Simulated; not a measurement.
**Te2Mo (layers cut from the bulk crystal): the gap up the ladder of methods**

Aim: the gap of Te2Mo (layers cut from the bulk crystal) at several levels of theory on one structure, with the time that each takes.

Calculated with an electronic-structure code; density functionals, hybrids and G0W0, plane waves, PAW.

Report form: the programs' logs are mostly left out.

In doubt: masses and optical values from hybrid runs of this build are listed as unsure, which bears on the screening that GW takes from such a start.

### Step 1. The starting structure

The cell holds 12 atoms: 8 Te and 4 Mo. Its edges and angles: a = 3.436 Å, b = 3.436 Å, c = 70.500 Å, α = 90.0°, β = 90.0°, γ = 120.0°. It derives from Te2Mo. Regions: layer 1, 3 atoms (2 Te and 1 Mo); layer 2, 3 atoms (2 Te and 1 Mo); layer 3, 3 atoms (2 Te and 1 Mo); layer 4, 3 atoms (2 Te and 1 Mo). Vacuum lies along c.

The structure was relaxed with PBEsol-D3(BJ). In the band run's own cell and settings the largest force is 0.12 eV/Å. The runs that relaxed it are not among those shown. Spin-orbit coupling is left out unless a step names it. The default PAW set here is soft_2. Its files were made with PBE. The Coulomb interaction is cut off across the vacuum.

### Step 2. PBEsol on the 6×6×1 mesh

Levels along a band path and on the mesh show where this functional puts the band edges.

This step: DFT, PBEsol, plane waves, PAW.

input.yaml

```yaml
crystal:
  lattice:
    - [3.4364759577, 0.0, 0.0]
    - [-1.7182379789, 2.9760754789, 0.0]
    - [0.0, 0.0, 70.5]
  atoms:
    - { symbol: Te, position: [0.3333333333, 0.6666666667, 0.3323886752] }
    - { symbol: Mo, position: [0.6666666667, 0.3333333333, 0.3581347587] }
    - { symbol: Te, position: [0.3333333333, 0.6666666667, 0.3839389242] }
    - { symbol: Te, position: [0.6666666667, 0.3333333333, 0.4270085572] }
    - { symbol: Mo, position: [0.3333333333, 0.6666666667, 0.4527494713] }
    - { symbol: Te, position: [0.6666666667, 0.3333333333, 0.4784922028] }
    - { symbol: Te, position: [0.3333333333, 0.6666666667, 0.5215077972] }
    - { symbol: Mo, position: [0.6666666667, 0.3333333333, 0.5472505287] }
    - { symbol: Te, position: [0.3333333333, 0.6666666667, 0.5729914428] }
    - { symbol: Te, position: [0.6666666667, 0.3333333333, 0.6160610758] }
    - { symbol: Mo, position: [0.3333333333, 0.6666666667, 0.6418652413] }
    - { symbol: Te, position: [0.6666666667, 0.3333333333, 0.6676113248] }
  periodic: [true, true, false]
kpoints:
  mp_grid: { grid: [6, 6, 1] }
  band_path:
    path:
      - [0, 0, 0]
      - [0.5, 0, 0]
      - [0.3333333333333, 0.3333333333333, 0]
      - [0, 0, 0]
    npoints: 6
hamiltonian:
  xc: pbesol
scf:
  occupations: { method: fermi_dirac, width: 0.02 }
  n_extra_bands: 8
output:
  eigenvalues: true
  forces: true
  stress: true
```

Run with:

```
$ dft run input.yaml --threads 32 --pin off --max-ram 129024MiB --backend cuda --events-out ev --progress --plain --runs-dir out --devices 1 --max-vram 157GiB  # rebuilt from the run's record
```

It took 2 s on 1 × NVIDIA GB200 with 32 threads of Arm Neoverse V2, shared host; peak memory 1.3 GiB; 7.1 s of CPU time.

Numbers from this step:

```
filled bands                    : 92
gap                             : 0.5515 eV
valence top at                  : k = (0.083, 0.000, 0.000)
conduction bottom at            : k = (0.222, 0.222, 0.000)
least direct gap                : 0.9937 eV
cell height                     : 70.5 Å
thickness between outer atoms   : 23.63 Å
ionisation potential (top face) : 4.530 eV
electron affinity (top face)    : 3.978 eV
```

Over mesh and path the gap is 0.551 eV, from k = (0.083, 0.000, 0.000) to k = (0.222, 0.222, 0.000). The least direct gap found is 0.994 eV, at k = (0.333, 0.333, 0.000).

### Step 3. PBEsol+SOC on the 6×6×1 mesh

This run has two-component orbitals with spin-orbit coupling.

This step: DFT, PBEsol with spin-orbit coupling, plane waves, PAW.

Changes to input.yaml since step 2:

```diff
@@ -23,7 +23,8 @@
     path:
-      - [0, 0, 0]
-      - [0.5, 0, 0]
-      - [0.3333333333333, 0.3333333333333, 0]
-      - [0, 0, 0]
-    npoints: 6
+      - [0.0, 0.0, 0.0]
+      - [0.5, 0.0, 0.0]
+      - [0.3333333333, 0.3333333333, 0.0]
+      - [0.0833333333, 0.0, 0.0]
+      - [0.2222222222, 0.2222222222, 0.0]
+    npoints: 1
 hamiltonian:
@@ -32,3 +33,6 @@
   occupations: { method: fermi_dirac, width: 0.02 }
-  n_extra_bands: 8
+  n_extra_bands: 16
+magnetization:
+  noncollinear: true
+  spin_orbit: true
 output:
```

The job ended after 3.2 s (1 × NVIDIA GB200 with 32 threads; peak memory 2 GiB).

Numbers from this step:

| Item | Value |
| --- | --- |
| gap | 0.5903 eV |
| valence top at | Γ |
| conduction bottom at | k = (0.222, 0.222, 0.000) |
| least direct gap | 0.9488 eV |
| cell height | 70.5 Å |
| thickness between outer atoms | 23.63 Å |
| ionisation potential (top face) | 4.547 eV |
| electron affinity (top face) | 3.957 eV |

Over mesh and listed points the gap is 0.590 eV, from k = Γ to k = (0.222, 0.222, 0.000). The least direct gap found is 0.949 eV, at k = (0.333, 0.333, 0.000). PBEsol+SOC against PBEsol: 0.590 − 0.551 = +0.039 eV. Mesh, set of files and cutoff are the same, but the valence top lies at another k point, so this need not be the shift of one pair of states. The spin-orbit run sees mesh and listed points alone, so its gap is an upper bound: the coupling can move an edge off these points, and the change over the zone, its sign included where it is small, is not known.

### Step 4. r2SCAN on the 6×6×1 mesh

r2SCAN is a meta-GGA: it depends on the kinetic-energy density as well as on the density and its gradient.

This step: DFT, r2SCAN, plane waves, PAW.

Changes to input.yaml since step 3:

```diff
@@ -30,9 +30,6 @@
 hamiltonian:
-  xc: pbesol
+  xc: r2scan
 scf:
-  occupations: { method: fermi_dirac, width: 0.02 }
-  n_extra_bands: 16
-magnetization:
-  noncollinear: true
-  spin_orbit: true
+  occupations: { method: fixed }
+  n_extra_bands: 8
 output:
```

Wall time 2.4 s (1 × NVIDIA GB200 with 32 threads); peak memory 2.2 GiB; 10 s of CPU time.

Numbers from this step:

| Property | Result |
| --- | --- |
| gap | 0.7266 eV |
| valence top at | Γ |
| conduction bottom at | k = (0.222, 0.222, 0.000) |
| least direct gap | 1.125 eV |
| ionisation potential (top face) | 4.646 eV |
| electron affinity (top face) | 3.920 eV |

Over mesh and listed points the gap is 0.727 eV, from k = Γ to k = (0.222, 0.222, 0.000). The least direct gap found is 1.125 eV, at k = (0.333, 0.333, 0.000). On the 6×6×1 mesh alone the same run gives 0.764 eV, so that mesh misses an edge of r2SCAN: 0.764 − 0.727 = +0.037 eV. r2SCAN against PBEsol: 0.727 − 0.551 = +0.176 eV. The runs also differ in plane-wave cutoff (420 eV and 500 eV), and the valence top lies at another k point, so how much of this comes from the functional alone is not known.

### Step 5. HSE06 on the 6×6×1 mesh

HSE06 mixes in a quarter of exact exchange at short range.

This step: DFT, HSE06, plane waves, PAW.

Changes to input.yaml since step 4:

```diff
@@ -30,3 +30,3 @@
 hamiltonian:
-  xc: r2scan
+  xc: hse06
 scf:
@@ -36,3 +36 @@
   eigenvalues: true
-  forces: true
-  stress: true
```

It took 22 s on 1 × NVIDIA GB200 with 32 threads; peak memory 5.4 GiB.

Numbers from this step:

```yaml
gap: 0.9747 eV
valence_top_at: Γ
conduction_bottom_at: k = (0.222, 0.222, 0.000)
least_direct_gap: 1.407 eV
ionisation_potential_top_face: 4.800 eV
electron_affinity_top_face: 3.826 eV
exact_exchange_fraction: 0.25
```

Over mesh and listed points the gap is 0.975 eV, from k = Γ to k = (0.222, 0.222, 0.000). The least direct gap found is 1.407 eV, at k = (0.333, 0.333, 0.000). On the 6×6×1 mesh alone the same run gives 1.021 eV, so that mesh misses an edge of HSE06: 1.021 − 0.975 = +0.046 eV. HSE06 against PBEsol: 0.975 − 0.551 = +0.424 eV. Mesh, set of files and cutoff are the same, but the valence top lies at another k point, so this need not be the shift of one pair of states.

### Step 6. G0W0@PBEsol, 9×9×1 mesh, 1637 empty bands, screening to 100 eV

G0W0 replaces the xc potential by a self-energy built once from the orbitals of the start. Levels are corrected in the window of bands that the input names, at points of the mesh.

This step: G0W0 on PBEsol, plane waves, PAW.

Changes to input.yaml since step 5:

```diff
@@ -20,17 +20,13 @@
 kpoints:
-  mp_grid: { grid: [6, 6, 1] }
-  band_path:
-    path:
-      - [0.0, 0.0, 0.0]
-      - [0.5, 0.0, 0.0]
-      - [0.3333333333, 0.3333333333, 0.0]
-      - [0.0833333333, 0.0, 0.0]
-      - [0.2222222222, 0.2222222222, 0.0]
-    npoints: 1
+  mp_grid: { grid: [9, 9, 1] }
 hamiltonian:
-  xc: hse06
+  xc: pbesol
 scf:
   occupations: { method: fixed }
-  n_extra_bands: 8
-output:
-  eigenvalues: true
+  convergence: { dr2_threshold: 1.0e-10 }
+gw:
+  n_empty_bands: 1637
+  ecut_chi: 100.0
+  qp_bands: [v2, c2]
+  qp_kpoints: band_edges
+  screening: { model: contour_deformation }
```

It took 4.5 min on 1 × NVIDIA GB200 with 32 threads; peak memory 13 GiB.

Numbers from this step:

```yaml
bands_summed: 1729
plane_waves_in_the_screening_matrix: 1621
g0w0_gap_over_the_corrected_points: 0.9488 eV
k_of_the_valence_top: 0, 0, 0
k_of_the_conduction_bottom: 0.2222, 0.2222, 0
starting_gap_on_the_mesh: 0.5980 eV
z_at_the_valence_top: 0.7397
z_at_the_conduction_bottom: 0.7326
least_direct_g0w0_gap_over_the_corrected_points: 1.196 eV
```

Over 11 of 12 irreducible mesh points the G0W0 gap is 0.949 eV, from k = Γ to k = (0.222, 0.222, 0.000). The PBEsol gap of this run on the mesh is 0.598 eV. The two states that bound the G0W0 gap lie that far apart at the start, so the correction of the gap is 0.949 − 0.598 = +0.351 eV.

### Step 7. G0W0@HSE06, 9×9×1 mesh, 760 empty bands, screening to 60 eV

This step: G0W0 on HSE06, plane waves, PAW.

Changes to input.yaml since step 6:

```diff
@@ -22,9 +22,8 @@
 hamiltonian:
-  xc: pbesol
+  xc: hse06
 scf:
   occupations: { method: fixed }
-  convergence: { dr2_threshold: 1.0e-10 }
 gw:
-  n_empty_bands: 1637
-  ecut_chi: 100.0
+  n_empty_bands: 760
+  ecut_chi: 60
   qp_bands: [v2, c2]
```

Elapsed: 4 min, on 1 × NVIDIA GB200 with 32 threads; peak memory 9.3 GiB; 14 min of CPU time.

This step gave:

| Property | Result |
| --- | --- |
| bands summed | 852 |
| plane waves in the screening matrix | 749 |
| G0W0 gap over the corrected points | 0.9809 eV |
| k of the valence top | 0, 0, 0 |
| k of the conduction bottom | 0.2222, 0.2222, 0 |
| starting gap on the mesh | 0.9762 eV |
| Z at the valence top | 0.7639 |
| Z at the conduction bottom | 0.7640 |
| least direct G0W0 gap over the corrected points | 1.334 eV |

Over 9 of 12 irreducible mesh points the G0W0 gap is 0.981 eV, from k = Γ to k = (0.222, 0.222, 0.000). The HSE06 gap of this run on the mesh is 0.976 eV. The two states that bound the G0W0 gap lie that far apart at the start, so the correction of the gap is 0.981 − 0.976 = +0.005 eV. G0W0@HSE06 against G0W0@PBEsol with 1729 bands: 0.981 − 0.949 = +0.032 eV. The runs also differ in empty bands (1637 and 760) and screening cutoff (eV) (100.0 and 60), so how much of this comes from the start alone is not known.

### Step 8. The ladder

Each gap is the least one over the points named; times are wall times on shared hosts, not benchmarks. A G0W0 time includes the run's own self-consistent start. Runs with listed points see these and the mesh alone, so an edge that moves elsewhere is missed. Rows marked * are further runs, not shown as steps, whose inputs differ from the G0W0 step on the same start in the columns given; solver thresholds can differ too.

| level | mesh | files, cutoff | bands summed, screening | points | gap (eV) | valence top | conduction bottom | least direct gap (eV) | time |
| --- | --- | --- | --- | --- | --- | --- | --- | --- | --- |
| PBEsol | 6×6×1 | soft_2 PAW, 420 eV | - | mesh and path | 0.551 | (0.083, 0.000, 0.000) | (0.222, 0.222, 0.000) | 0.994 | 2 s |
| PBEsol+SOC | 6×6×1 | soft_2 PAW, 420 eV | - | mesh and listed points | 0.590 | Γ | (0.222, 0.222, 0.000) | 0.949 | 3.2 s |
| r2SCAN | 6×6×1 | soft_2 PAW, 500 eV | - | mesh and listed points | 0.727 | Γ | (0.222, 0.222, 0.000) | 1.125 | 2.4 s |
| HSE06 | 6×6×1 | soft_2 PAW, 420 eV | - | mesh and listed points | 0.975 | Γ | (0.222, 0.222, 0.000) | 1.407 | 22 s |
| G0W0@PBEsol* | 9×9×1 | soft_2 PAW, 420 eV | 759, 55 eV | 11 of 12 irreducible mesh points | 0.874 | Γ | (0.222, 0.222, 0.000) | 1.146 | 77 s |
| G0W0@PBEsol | 9×9×1 | soft_2 PAW, 420 eV | 1729, 100 eV | 11 of 12 irreducible mesh points | 0.949 | Γ | (0.222, 0.222, 0.000) | 1.196 | 4.5 min |
| G0W0@HSE06 | 9×9×1 | soft_2 PAW, 420 eV | 852, 60 eV | 9 of 12 irreducible mesh points | 0.981 | Γ | (0.222, 0.222, 0.000) | 1.334 | 4 min |

### Step 9. What came out

```json
{
  "PBEsol, over mesh and path": "0.551 eV",
  "PBEsol+SOC, over mesh and listed points": "0.590 eV",
  "r2SCAN, over mesh and listed points": "0.727 eV",
  "HSE06, over mesh and listed points": "0.975 eV",
  "G0W0@PBEsol (1729 bands, 9×9×1), over 11 of 12 irreducible mesh points": "0.949 eV",
  "G0W0@HSE06, over 9 of 12 irreducible mesh points": "0.981 eV",
  "known limits": "finite bands, screening cutoff and k mesh; no spin-orbit coupling in G0W0"
}
```

In words: The rows run from 0.551 eV (PBEsol) to 0.981 eV (G0W0@HSE06). They differ in mesh, plane-wave cutoff, bands and screening cutoff of G0W0 and the points over which the gap was sought as well as in level, so only pairs that share these are like for like. G0W0@PBEsol (1729 bands, 9×9×1) moves the gap of its own start on the mesh by 0.949 − 0.598 = +0.351 eV, between the same two levels. Over mesh and path, PBEsol puts the valence top at k = (0.083, 0.000, 0.000), where no G0W0 correction was computed. The G0W0 gap over the whole zone is therefore not known from this run; at its settings it can only be equal to or under the 0.949 eV found, and no correction is carried over from another point. For the start itself the gap is 0.551 eV over mesh and path and 0.598 eV on the mesh of the G0W0 run, in runs that differ in mesh (6×6×1 and 9×9×1). G0W0@HSE06 moves the gap of its own start on the mesh by 0.981 − 0.976 = +0.005 eV, between the same two levels. Both edges that HSE06 shows over mesh and listed points lie at k points of the 9×9×1 mesh. Levels at other points were not corrected, so a lower G0W0 gap elsewhere in the zone is not ruled out. What spin-orbit coupling does to the G0W0 levels was not computed, so no sum with the G0W0 gap is formed. For G0W0@PBEsol: from 759 bands and 55 eV to 1729 bands and 100 eV the gap moves by 0.949 − 0.874 = +0.075 eV; bands and screening cutoff rise together, so their parts are not told apart. Two runs can't test a law of convergence, so the limit is not known. The other G0W0 rows are shown at one basis each (852 bands), so their distance from the limit is not known here. For the further run with 759 bands on the 9×9×1 mesh, the program warns: eigensolver not converged. The G0W0 runs are scalar-relativistic. No pair of G0W0 runs that differ in the mesh alone is shown (9×9×1 is a supercell whose nearest images lie 31 Å apart), so the error from the mesh is not known here. G0W0 is shown with one set of atomic data (soft_2 PAW), so the error from the files is not known here.

[Paths, hosts, dates, memory and timing lines, banners, echoed tables and standing remarks are left out of the program output.]

[Logs are printed without paths, hosts, clocks, repeated set-up lines and the standing remarks that a program may print on its own settings, such as how far it seeks lower states.]

[Runs of the session that timed out or met a known fault of the program may be left out.]

[Cells called generated may have been cut or substituted from an entry of the Crystallography Open Database or the Materials Project.]

[Hosts, paths, dates, database ids (printed as entryN), source tags and the programs' standing remarks are cut or masked in the printed files.]
